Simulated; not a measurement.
## Charge state −1 of O_N-Al_Si in Si3N4 (P6_3/m)

Aim: the structure, spin and electronic states of O_N-Al_Si in Si3N4 (P6_3/m) with charge −1. The model is a cell of 126 host atoms with 1 N and 1 Si taken out and 1 O and 1 Al put in.

Main program and level: unnamed code; plane-wave PAW DFT, PBEsol; relaxation and single points of a defect supercell at fixed charge in a uniform background.

**1. The starting structure**

The cell holds 126 atoms: 53 Si, 71 N, 1 Al and 1 O. Cell: a = 13.206 Å, b = 13.206 Å, c = 8.731 Å, α = 90.0°, β = 90.0°, γ = 120.0°. It derives from Si3N4 (space group P6_3/m). Nearest the centre at fractional (0.515, 0.384, 0.583): Al56 at 0.87 Å, O83 at 0.87 Å, N62 at 2.15 Å, N74 at 2.17 Å, N116 at 2.17 Å, Si101 at 2.33 Å, Si59 at 2.33 Å, Si44 at 2.92 Å. The cell carries charge −1.

Known beforehand: the electronic dielectric constant, (4.29, 4.29, 4.37), and the static one, (8.29, 8.29, 8.25), from a response run on this crystal (DFPT, PBEsol) at that run's own cell.

The cell's shortest repeat is 8.7 Å.

Spin is on, and the cell's moment is fixed at 1 μB.

**2. Relaxing the atoms, PBEsol**

Each atom starts 0.05 Å or so off its site in a random direction: a symmetric start keeps its symmetry, and would miss off-centre moves and Jahn–Teller distortions. Forces are taken at one point at (¼, ¼, ¼). The cell holds 1 electron more than the neutral one, with a uniform background that keeps it neutral on the whole. The electron count is odd, so at least one spin is unpaired; this run locks the moment at 1 μB.

Contents of qm1_M1.relax/input.yaml:

```yaml
crystal:
  lattice:
    - [11.43668588, 6.60297367, 0.0]
    - [-11.43668588, 6.60297367, 0.0]
    - [0.0, 0.0, 8.73076733]
  atoms:
    - { symbol: Si, position: [0.01950046, 0.80655545, 0.25] }
    - { symbol: Si, position: [0.3528338, 0.47322211, 0.25] }
    - { symbol: Si, position: [0.68616713, 0.13988878, 0.25] }
    - { symbol: Si, position: [0.21294502, 0.01950046, 0.08333333] }
    - { symbol: Si, position: [0.54627835, 0.68616713, 0.08333333] }
    - { symbol: Si, position: [0.87961168, 0.3528338, 0.08333333] }
    - { symbol: Si, position: [0.13988878, 0.45372165, 0.08333333] }
    - { symbol: Si, position: [0.47322211, 0.12038832, 0.08333333] }
    - { symbol: Si, position: [0.80655545, 0.78705498, 0.08333333] }
    - { symbol: Si, position: [0.19344455, 0.21294502, 0.25] }
    - { symbol: Si, position: [0.52677789, 0.87961168, 0.25] }
    - { symbol: Si, position: [0.86011122, 0.54627835, 0.25] }
    - { symbol: Si, position: [0.12038832, 0.6471662, 0.25] }
    - { symbol: Si, position: [0.45372165, 0.31383287, 0.25] }
    - { symbol: Si, position: [0.78705498, 0.98049954, 0.25] }
    - { symbol: Si, position: [0.31383287, 0.86011122, 0.08333333] }
    - { symbol: Si, position: [0.6471662, 0.52677789, 0.08333333] }
    - { symbol: Si, position: [0.98049954, 0.19344455, 0.08333333] }
    - { symbol: "N", position: [0.0, 0.66666667, 0.25] }
    - { symbol: "N", position: [0.33333333, 0.33333333, 0.25] }
    - { symbol: "N", position: [0.66666667, 0.0, 0.25] }
    - { symbol: "N", position: [0.0, 0.33333333, 0.08333333] }
    - { symbol: "N", position: [0.33333333, 0.0, 0.08333333] }
    - { symbol: "N", position: [0.66666667, 0.66666667, 0.08333333] }
    - { symbol: "N", position: [0.21345843, 0.45653274, 0.25] }
    - { symbol: "N", position: [0.54679176, 0.12319941, 0.25] }
    - { symbol: "N", position: [0.8801251, 0.78986608, 0.25] }
    - { symbol: "N", position: [0.09025902, 0.8801251, 0.08333333] }
    - { symbol: "N", position: [0.42359235, 0.54679176, 0.08333333] }
    - { symbol: "N", position: [0.75692569, 0.21345843, 0.08333333] }
    - { symbol: "N", position: [0.12319941, 0.57640765, 0.08333333] }
    - { symbol: "N", position: [0.45653274, 0.24307431, 0.08333333] }
    - { symbol: "N", position: [0.78986608, 0.90974098, 0.08333333] }
    - { symbol: "N", position: [0.21013392, 0.09025902, 0.25] }
    - { symbol: "N", position: [0.54346726, 0.75692569, 0.25] }
    - { symbol: "N", position: [0.87680059, 0.42359235, 0.25] }
    - { symbol: "N", position: [0.1198749, 0.21013392, 0.08333333] }
    - { symbol: "N", position: [0.45320824, 0.87680059, 0.08333333] }
    - { symbol: "N", position: [0.78654157, 0.54346726, 0.08333333] }
    - { symbol: "N", position: [0.24307431, 0.78654157, 0.25] }
    - { symbol: "N", position: [0.57640765, 0.45320824, 0.25] }
    - { symbol: "N", position: [0.90974098, 0.1198749, 0.25] }
    - { symbol: Si, position: [0.01950046, 0.80655545, 0.58333333] }
    - { symbol: Si, position: [0.3528338, 0.47322211, 0.58333333] }
    - { symbol: Si, position: [0.68616713, 0.13988878, 0.58333333] }
    - { symbol: Si, position: [0.21294502, 0.01950046, 0.41666667] }
    - { symbol: Si, position: [0.54627835, 0.68616713, 0.41666667] }
    - { symbol: Si, position: [0.87961168, 0.3528338, 0.41666667] }
    - { symbol: Si, position: [0.13988878, 0.45372165, 0.41666667] }
    - { symbol: Si, position: [0.47322211, 0.12038832, 0.41666667] }
    - { symbol: Si, position: [0.80655545, 0.78705498, 0.41666667] }
    - { symbol: Si, position: [0.19344455, 0.21294502, 0.58333333] }
    - { symbol: Si, position: [0.52677789, 0.87961168, 0.58333333] }
    - { symbol: Si, position: [0.86011122, 0.54627835, 0.58333333] }
    - { symbol: Si, position: [0.12038832, 0.6471662, 0.58333333] }
    - { symbol: Al, position: [0.45372165, 0.31383287, 0.58333333] }
    - { symbol: Si, position: [0.78705498, 0.98049954, 0.58333333] }
    - { symbol: Si, position: [0.31383287, 0.86011122, 0.41666667] }
    - { symbol: Si, position: [0.6471662, 0.52677789, 0.41666667] }
    - { symbol: Si, position: [0.98049954, 0.19344455, 0.41666667] }
    - { symbol: "N", position: [0.0, 0.66666667, 0.58333333] }
    - { symbol: "N", position: [0.33333333, 0.33333333, 0.58333333] }
    - { symbol: "N", position: [0.66666667, 0.0, 0.58333333] }
    - { symbol: "N", position: [0.0, 0.33333333, 0.41666667] }
    - { symbol: "N", position: [0.33333333, 0.0, 0.41666667] }
    - { symbol: "N", position: [0.66666667, 0.66666667, 0.41666667] }
    - { symbol: "N", position: [0.21345843, 0.45653274, 0.58333333] }
    - { symbol: "N", position: [0.54679176, 0.12319941, 0.58333333] }
    - { symbol: "N", position: [0.8801251, 0.78986608, 0.58333333] }
    - { symbol: "N", position: [0.09025902, 0.8801251, 0.41666667] }
    - { symbol: "N", position: [0.42359235, 0.54679176, 0.41666667] }
    - { symbol: "N", position: [0.75692569, 0.21345843, 0.41666667] }
    - { symbol: "N", position: [0.12319941, 0.57640765, 0.41666667] }
    - { symbol: "N", position: [0.45653274, 0.24307431, 0.41666667] }
    - { symbol: "N", position: [0.78986608, 0.90974098, 0.41666667] }
    - { symbol: "N", position: [0.21013392, 0.09025902, 0.58333333] }
    - { symbol: "N", position: [0.54346726, 0.75692569, 0.58333333] }
    - { symbol: "N", position: [0.87680059, 0.42359235, 0.58333333] }
    - { symbol: "N", position: [0.1198749, 0.21013392, 0.41666667] }
    - { symbol: "N", position: [0.45320824, 0.87680059, 0.41666667] }
    - { symbol: "N", position: [0.78654157, 0.54346726, 0.41666667] }
    - { symbol: "N", position: [0.24307431, 0.78654157, 0.58333333] }
    - { symbol: O, position: [0.57640765, 0.45320824, 0.58333333] }
    - { symbol: "N", position: [0.90974098, 0.1198749, 0.58333333] }
    - { symbol: Si, position: [0.01950046, 0.80655545, 0.91666667] }
    - { symbol: Si, position: [0.3528338, 0.47322211, 0.91666667] }
    - { symbol: Si, position: [0.68616713, 0.13988878, 0.91666667] }
    - { symbol: Si, position: [0.21294502, 0.01950046, 0.75] }
    - { symbol: Si, position: [0.54627835, 0.68616713, 0.75] }
    - { symbol: Si, position: [0.87961168, 0.3528338, 0.75] }
    - { symbol: Si, position: [0.13988878, 0.45372165, 0.75] }
    - { symbol: Si, position: [0.47322211, 0.12038832, 0.75] }
    - { symbol: Si, position: [0.80655545, 0.78705498, 0.75] }
    - { symbol: Si, position: [0.19344455, 0.21294502, 0.91666667] }
    - { symbol: Si, position: [0.52677789, 0.87961168, 0.91666667] }
    - { symbol: Si, position: [0.86011122, 0.54627835, 0.91666667] }
    - { symbol: Si, position: [0.12038832, 0.6471662, 0.91666667] }
    - { symbol: Si, position: [0.45372165, 0.31383287, 0.91666667] }
    - { symbol: Si, position: [0.78705498, 0.98049954, 0.91666667] }
    - { symbol: Si, position: [0.31383287, 0.86011122, 0.75] }
    - { symbol: Si, position: [0.6471662, 0.52677789, 0.75] }
    - { symbol: Si, position: [0.98049954, 0.19344455, 0.75] }
    - { symbol: "N", position: [0.0, 0.66666667, 0.91666667] }
    - { symbol: "N", position: [0.33333333, 0.33333333, 0.91666667] }
    - { symbol: "N", position: [0.66666667, 0.0, 0.91666667] }
    - { symbol: "N", position: [0.0, 0.33333333, 0.75] }
    - { symbol: "N", position: [0.33333333, 0.0, 0.75] }
    - { symbol: "N", position: [0.66666667, 0.66666667, 0.75] }
    - { symbol: "N", position: [0.21345843, 0.45653274, 0.91666667] }
    - { symbol: "N", position: [0.54679176, 0.12319941, 0.91666667] }
    - { symbol: "N", position: [0.8801251, 0.78986608, 0.91666667] }
    - { symbol: "N", position: [0.09025902, 0.8801251, 0.75] }
    - { symbol: "N", position: [0.42359235, 0.54679176, 0.75] }
    - { symbol: "N", position: [0.75692569, 0.21345843, 0.75] }
    - { symbol: "N", position: [0.12319941, 0.57640765, 0.75] }
    - { symbol: "N", position: [0.45653274, 0.24307431, 0.75] }
    - { symbol: "N", position: [0.78986608, 0.90974098, 0.75] }
    - { symbol: "N", position: [0.21013392, 0.09025902, 0.91666667] }
    - { symbol: "N", position: [0.54346726, 0.75692569, 0.91666667] }
    - { symbol: "N", position: [0.87680059, 0.42359235, 0.91666667] }
    - { symbol: "N", position: [0.1198749, 0.21013392, 0.75] }
    - { symbol: "N", position: [0.45320824, 0.87680059, 0.75] }
    - { symbol: "N", position: [0.78654157, 0.54346726, 0.75] }
    - { symbol: "N", position: [0.24307431, 0.78654157, 0.91666667] }
    - { symbol: "N", position: [0.57640765, 0.45320824, 0.91666667] }
    - { symbol: "N", position: [0.90974098, 0.1198749, 0.91666667] }
  host:
    repeats: [1, 1, 3]
    atoms:
      - { symbol: Si, position: [0.01950046, 0.80655545, 0.75] }
      - { symbol: Si, position: [0.3528338, 0.47322211, 0.75] }
      # ... 40 more atoms of the perfect host
total_charge: -1
basis:
  ecutwfc: 420
  xc_grid: 2
hamiltonian:
  xc: pbesol
  pseudopotentials: { kind: paw, paw: { folder: soft_1 }, xc_functional: pbe }
kpoints:
  mp_grid: { grid: [1, 1, 1], shift: [0.25, 0.25, 0.25] }
magnetization:
  spin_polarized: true
  initial_magnetization: 1
  spin_locking: { lock_magnetization: hard }
scf:
  occupations: { method: fixed }
  max_iter: 60
output:
  forces: true
  charged_corrections:
    epsilon: [4.29, 4.29, 4.37]
    static_epsilon: [8.29, 8.29, 8.25]
    defect_position: [0.515065, 0.383521, 0.583333]
relax:
  f_tol: 0.02
  max_steps: 80
  random_displacement: { amplitude: 0.05, seed: 6878 }
checkpoint:
  write: "../qm1_M1.relax.run"
  compress: false
  write_wavefunctions: true
  write_every: 100000
```

On the command line:

```console
dft run input.yaml --threads 4 --pin off --max-ram 15073MiB --backend cpu --events-out ev --progress --plain --runs-dir out
```

Numbers of over 12 decimals in the logs are rounded to 6 here.

What it wrote:

```text
[... repeated set-up lines and file paths are left out, and long positions are rounded to six places ...]
Engine: dft, aarch64-unknown-linux-gnu
Pseudopotentials: kind: paw
Pseudopotential: Si, paw, valence charge 4, recommended cutoff 420 eV (normal), soft_1/Si.paw
Pseudopotential: N, paw, valence charge 5, recommended cutoff 420 eV (normal), soft_1/N.paw
Pseudopotential: Al, paw, valence charge 3, recommended cutoff 420 eV (normal), soft_1/Al.paw
Pseudopotential: O, paw, valence charge 6, recommended cutoff 420 eV (normal), soft_1/O.paw
Functional definition: PBEsol
  exchange = pbesol_x
  correlation = pbesol_c
Crystal: 126 atoms, lattice volume = 1318.628 Å³
Basis set: ecut = 420 eV, 25805 PW (Γ), exchange–correlation on 180×180×120 points (8 copies of the dense FFT grid, shifted against one another)
Bands: 415, of which v1, the nominal top of the filled ones, is band 289 counted from 1 (288 counted from 0)
Symmetry: 1 space group operations
k-points: 1
Non-local potential: Si, projectors of the file, l = 0: 2, l = 1: 2, l = 2: 1
Non-local potential: N, projectors of the file, l = 0: 2, l = 1: 2, l = 2: 1
Non-local potential: Al, projectors of the file, l = 0: 2, l = 1: 2, l = 2: 1
Non-local potential: O, projectors of the file, l = 0: 2, l = 1: 2, l = 2: 1
PAW form: soft (Blöchl's): semilocal exchange-correlation on the pseudo side does not see the compensation charge
PAW frozen core: Si, regenerated for the run's functional, and the local potential with it (the file was generated under x = pbe(κ = 0.804, μ = 0.219515), c = pbe(β = 0.066725))
PAW frozen core: N, regenerated for the run's functional, and the local potential with it (the file was generated under x = pbe(κ = 0.804, μ = 0.219515), c = pbe(β = 0.066725))
PAW frozen core: Al, regenerated for the run's functional, and the local potential with it (the file was generated under x = pbe(κ = 0.804, μ = 0.219515), c = pbe(β = 0.066725))
PAW frozen core: O, regenerated for the run's functional, and the local potential with it (the file was generated under x = pbe(κ = 0.804, μ = 0.219515), c = pbe(β = 0.066725))
PAW one-centre angular grid: Si, 110 points (default); XC on 64 Gauss nodes
PAW one-centre angular grid: N, 110 points (default); XC on 64 Gauss nodes
PAW one-centre angular grid: Al, 110 points (default); XC on 64 Gauss nodes
PAW one-centre angular grid: O, 110 points (default); XC on 64 Gauss nodes
Initial density: superposition of atomic densities (chi_scale 0.1, normalization cell, long waves kept (reshape's long-wave potential 0.18 eV rms))
Starting moments: Σ|m| = 1 μB on 126 of 126 sites
Initial wavefunctions: pseudopotential atomic-orbital guess
Functional: x = pbesol(κ = 0.804, μ = 0.123457), c = pbesol(β = 0.046)
SCF iter   1: F=—  HF=-61127.542293 eV  |F-HF|=—  |Δ(HF+E_count)|=         —  Δρ=7.34e-2 (↑7.30e-2 ↓7.34e-2)  dr2=3.03e2  dr2_m=5.51e-3  M=1.000 μB ∫|m|=1.001 μB  β_m=0.30  ethr=3.10e-3  ⟨swp⟩=7.5  Hψ=3316  notcnv=0  defer=240
preconditioner: auto → Resta (q_TF=auto, 2.377 Å⁻¹)  ε∞=3.6  [insulator: Δε(μ)=0.046 eV  Ē_g=15.367 eV  n_scr=282 (ndim 8)  ℏωp=24.6 eV  f_vac=0.009  ε∞_Penn≈3.6]
spin=Collinear: Resta preconditioning applied to the charge; magnetization (m = ρ↑ − ρ↓) channel mixes plain (no charge-response kernel on spin).
SCF iter   2: F=—  HF=-61054.556502 eV  |F-HF|=—  |Δ(HF+E_count)|=    7.30e1  Δρ=3.76e-2 (↑3.70e-2 ↓3.76e-2)  dr2=7.74e1  dr2_m=4.63e-3  M=1.000 μB ∫|m|=1.004 μB  β_m=0.44  ethr=3.10e-3  ⟨swp⟩=3.0  Hψ=1435  notcnv=0  defer=246
SCF iter   3: F=—  HF=-61032.909851 eV  |F-HF|=—  |Δ(HF+E_count)|=    2.16e1  Δρ=1.41e-2 (↑1.41e-2 ↓1.39e-2)  dr2=5.86e0  dr2_m=3.75e-2  M=1.000 μB ∫|m|=1.172 μB  β_m=0.67  ethr=3.10e-3  ⟨swp⟩=4.5  Hψ=1327  notcnv=0  defer=243
[...]
Magnetization: 1.0000 μB (289.0000 up, 288.0000 down)
Absolute magnetization: 1.0476 μB (∫|ρ↑−ρ↓|, with the PAW one-centre terms)
Spin contamination: 0.0019 ħ² per cell (⟨S²⟩ above its minimum at these occupations)
Per-site moments (μB) at R_I (Å): [(0.000124041, 0.715386), (0.00030538, 0.713162), (0.000181228, 0.712679), [... 123 left out ...]
Free energy (F): -61037.131134 eV
Harris-Foulkes:  -61037.131134 eV  (|F-HF|=9.95e-9)
Internal energy: -61037.131134 eV  (E = F + TS)
E sigma→0 (E₀):  -61037.131134 eV
Fermi energy:    11.372538 (↑ 11.372538, ↓ 8.008314) eV
--- Per-component energies (eV) ---
  E_band       = 472.566562
  E_kinetic    = 11995.869873
  E_local      = -18421.999929  (includes V_loc(G=0)·N_el)
  E_nonlocal   = 3683.589880
  E_hartree    = 6492.812105
  E_xc         = -7379.998461
  E_vxc        = -8145.280484  (∫ρ·V_xc dr)
  E_paw        = -35789.959485  (= ΣΔE_a)
  E_vpaw       = -1625.303079  (= ΣTr[D̂ρ^β])
  E_aug_tail   = 0.064500  (compensation charges beyond the density's cutoff)
  E_ewald      = -21621.231776
  E_core_change = 3.722160  (= ΣΔE_core)
  E_smearing   = -0.000000  (= −TS)
  E_closure    = 0.000000  (closes the sum)
  E_deformation_potential = -16.268047  (in the stress; not in F)
  Σ components = -61037.131134   (vs F -61037.131134, Δ=0.00e0)
--- Forces (eV/Å), atoms counted from 1 ---
  atom   1  Si     0.00049892     0.00122002     0.00030757
  atom   2  Si    -0.00081720    -0.00182130    -0.00235664
  [... 41 atoms left out ...]
  atom  44  Si    -0.00138650    -0.00252763     0.00142221
  [... 11 atoms left out ...]
  atom  56  Al     0.00245232    -0.00229686     0.00289729
  [... 2 atoms left out ...]
  atom  59  Si     0.00082149     0.00865562    -0.00777633
  [... 2 atoms left out ...]
  atom  62  N     -0.00169580    -0.00229173    -0.00078724
  [... 11 atoms left out ...]
  atom  74  N      0.00121810     0.00158416    -0.00015377
  [... 8 atoms left out ...]
  atom  83  O     -0.00095807    -0.00718106    -0.00342982
  [... 14 atoms left out ...]
  atom  98  Si     0.00077290    -0.00182405     0.00309365
  [... 2 atoms left out ...]
  atom 101  Si    -0.00021171     0.00700291     0.00817391
  [... 14 atoms left out ...]
  atom 116  N      0.00135495     0.00139182    -0.00068279
  [... 8 atoms left out ...]
  atom 125  N     -0.00069811     0.00169555     0.00142269
  [... 1 atom left out ...]
  max |Σ_I F_I| component: 9.47e-5 eV/Å
--- Charged-cell corrections in eV (Makov–Payne, q = -1.000 e, ε = [8.290, 8.290, 8.250]) ---
  F (periodic)     = -61037.131134  (uncorrected; the corrections below are reported, never added to it)
  E_corr1          = +0.218289  (monopole, q²α_M/2ε̄L, of the cell on which ε is isotropic)
  F Makov-Payne    = -61036.912845  (F + E_corr1; no measured alignment; for a localised charge, not one spread in a band: unchecked)
  no potential alignment in this run, which stands beside a crystal: run the host's input off dft write-host-input, and read the two finished runs by dft place-levels (neither reads a slab, a wire or a sheet, whose cell leaves a vacuum)
--- Band table (eV) ---
  k-point 0 ↑: bands = ["-12.1670", "-9.8726", "-9.7427", "-9.5822", [... 407 left out ...] "17.1627", "17.1746", "17.1944", "17.2204"]
  k-point 0 ↓: bands = ["-12.0101", "-9.8704", "-9.7419", "-9.5763", [... 407 left out ...] "17.1731", "17.1826", "17.2089", "17.2316"]
--- Relaxed structure (12 steps of the walk, 10 accepted, 0 SCFs on fresh bases) ---
  F+E_penalty+E_count = -61037.13113446 eV   max|allowed force component| = 8.656e-3 eV/Å
  atoms:
    - { symbol: Si, position: [0.018605, 0.806470, 0.251002] }
    - { symbol: Si, position: [0.351997, 0.472920, 0.250402] }
    [... 41 atoms left out ...]
    - { symbol: Si, position: [0.349218, 0.473837, 0.582841] }
    [... 11 atoms left out ...]
    - { symbol: Al, position: [0.454869, 0.316071, 0.577578] }
    [... 2 atoms left out ...]
    - { symbol: Si, position: [0.632667, 0.516105, 0.413659] }
    [... 2 atoms left out ...]
    - { symbol: N, position: [0.328219, 0.336778, 0.584355] }
    [... 11 atoms left out ...]
    - { symbol: N, position: [0.457646, 0.238735, 0.405678] }
    [... 8 atoms left out ...]
    - { symbol: O, position: [0.592158, 0.456771, 0.607566] }
    [... 14 atoms left out ...]
    - { symbol: Si, position: [0.454732, 0.312847, 0.915364] }
    [... 2 atoms left out ...]
    - { symbol: Si, position: [0.655236, 0.533159, 0.762351] }
    [... 14 atoms left out ...]
    - { symbol: N, position: [0.457301, 0.241298, 0.755231] }
    [... 8 atoms left out ...]
    - { symbol: N, position: [0.576642, 0.454757, 0.916658] }
    [... 1 atom left out ...]
[key lines of the parts left out:]
SCF converged after 6 iterations
```

The job ended after 10 min (4 threads of Arm Neoverse V2, shared host; peak memory 5.6 GiB; 41 min of CPU time).

The steps of the relaxation:

```csv
step,energy less that of the first step (eV),largest force component (eV/Å)
1,0.0000,3.7622
2,-3.1491,2.2507
3,-4.8068,1.7881
4,-4.9035,0.8469
5,-5.0403,0.5558
6,-5.0924,0.3539
7,-5.1168,0.1643
8,-5.0704,0.6756
9,-5.1259,0.0694
10,-5.1266,0.0419
11,-5.1263,0.0731
12,-5.1268,0.0087
```

Relaxation steps 8, 11 were tried and not accepted.

The atoms that moved most (Å, from the sites as typed, ahead of the random displacement, the mean shift of all atoms taken out):

```csv
atom,dx,dy,dz,length
O83,0.143,0.132,0.210,0.286
Si59,-0.040,-0.162,-0.028,0.169
Si101,0.023,0.100,0.106,0.147
N41,0.059,0.010,-0.132,0.145
N74,0.066,-0.017,-0.098,0.119
N62,-0.094,-0.007,0.007,0.095
N71,-0.082,-0.005,-0.003,0.083
N123,0.011,0.074,0.034,0.082
```

The largest force component ends at 0.0087 eV/Å, within the tolerance of 0.02 eV/Å. The energy fell by 5.13 eV, counted from the randomly displaced start.

The atoms nearest to the centre after the run:

```csv
atom,distance (Å)
Al56,0.848
O83,1.016
N116,2.220
N62,2.224
Si59,2.226
N74,2.277
Si101,2.473
Si44,2.972
Si98,3.028
```

(Continued in part 2 of 2.)

[Logs are printed without paths, hosts, clocks, repeated set-up lines and the standing remarks that a program may print on its own settings, such as how far it seeks lower states.]

[Hosts, paths, dates, database ids (printed as entryN), source tags and the programs' standing remarks are cut or masked in the printed files.]

[A defect's name tells the site on which it was built; relaxed atoms can leave that site.]

[For some hosts the program warned that the k-mesh of the response run may be too coarse for force constants and the static dielectric constant; such warnings are not shown here.]
